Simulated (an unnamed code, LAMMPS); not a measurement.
**What do other settings change for liquid aqueous KCl at 333 K (171 atoms)?**

Density of this cell: 1.20 g/cm³. The cell holds 171 atoms: 53 O, 106 H, 6 K and 6 Cl. Cell: a = 12.480 Å, b = 12.480 Å, c = 12.480 Å, α = 90.0°, β = 90.0°, γ = 90.0°. 53 H2O, 6 K+, 6 Cl- placed at random, at 1.2 g/cm³; overlaps pushed apart, then 10 ps at 433 K with Joung-Cheatham ions (J. Phys. Chem. B 112, 9020 (2008)); SPC/E water (Berendsen, Grigera and Straatsma, J. Phys. Chem. 91, 6269 (1987)). Snapshot after 20 ps at 333 K and fixed volume.

Geometry: as in the input.

Reference run: Kohn-Sham DFT, PBE, PAW (set soft_2), plane waves (unnamed code), cutoff 420 eV, Γ point, fixed occupations.

```
r.m.s. force component                           : 0.5375 eV/Å
pressure                                         : -1.815 GPa
gap (highest filled to lowest empty level) : 3.831 eV
SCF cycles                                       : 9
time                                             : 18 s on 8 threads of Arm Neoverse V2, shared host
```

**Question.** The same geometry is run again with each of these changes. How far do the results move, and how long does each run take?
- cutoff 350 eV
- support functions medium
- cutoff 300 eV
- functional LDA
- dispersion D4
- norm-conserving potentials (1240 eV)
- k-mesh 2×2×2
- support functions high

Differences are against the plane-wave reference (Kohn-Sham DFT, PBE, PAW (set soft_2), plane waves), whose r.m.s. force component is 0.537 eV/Å. Energies are set beside the reference only for runs with its functional, potentials and electron count. The program adds a Pulay correction for the finite basis to its stress, so pressure follows the cutoff otherwise than in a code without one. Times are for 8 threads of Arm Neoverse V2, shared host. The reference's time includes grids, which some other runs skip.

| run | Δ force, r.m.s. (meV/Å) | share of r.m.s. force (%) | Δ energy (meV/atom) | Δ pressure (GPa) | Δ gap (eV) | cycles | time | host memory (GiB) |
| --- | --- | --- | --- | --- | --- | --- | --- | --- |
| reference | - | - | - | - | - | 9 | 18 s | 2.7 |
| cutoff 350 eV | 9.60 | 1.79 | 35.3 | 0.0437 | -0.0073 | 9 | 13 s | 2.1 |
| support functions medium | 12.1 | 2.26 | -5.42 | -0.0628 | 5.0e-4 | 13 | 87 s | 3.6 |
| cutoff 300 eV | 15.9 | 2.95 | 165 | -0.0644 | -0.0343 | 9 | 11 s | 1.7 |
| functional LDA | 167 | 31.0 | - | -1.88 | -0.279 | 10 | 17 s | 2.4 |
| dispersion D4 | 4.40 | 0.819 | - | -0.577 | 0 | 9 | 18 s | 2.7 |
| norm-conserving potentials (1240 eV) | 25.2 | 4.69 | - | -0.155 | -0.0124 | 12 | 87 s | 9.7 |
| k-mesh 2×2×2 | 0.674 | 0.126 | -0.0878 | -0.0031 | -2.0e-4 | 9 | 3 min | 12 |
| support functions high | 12.0 | 2.24 | -5.49 | -0.0646 | 8.0e-4 | 20 | 6.9 min | 13 |

Among the changes of functional, dispersion, potentials or spin set against this reference, functional LDA moves the forces most, by 167 meV/Å r.m.s. (31 %). Among numerical settings the force difference runs from 0.67 meV/Å (k-mesh 2×2×2) to 16 meV/Å (cutoff 300 eV). At 171 atoms the fastest of the runs at a preset level, support functions medium, takes roughly 4.8 times the time of plane waves (whose run also made extra analyses, so the like-for-like ratio is larger), in 13 SCF cycles against 9. In energy the support functions at preset levels lie below plane waves at 420 eV. Their grid holds more waves than that cutoff, so part of the difference is likely the reference's own basis error. 

[Logs are printed without paths, hosts, clocks, repeated set-up lines and the standing remarks that a program may print on its own settings, such as how far it seeks lower states.]

[Hosts, paths, dates, database ids (printed as entryN), source tags and the programs' standing remarks are cut or masked in the printed files.]
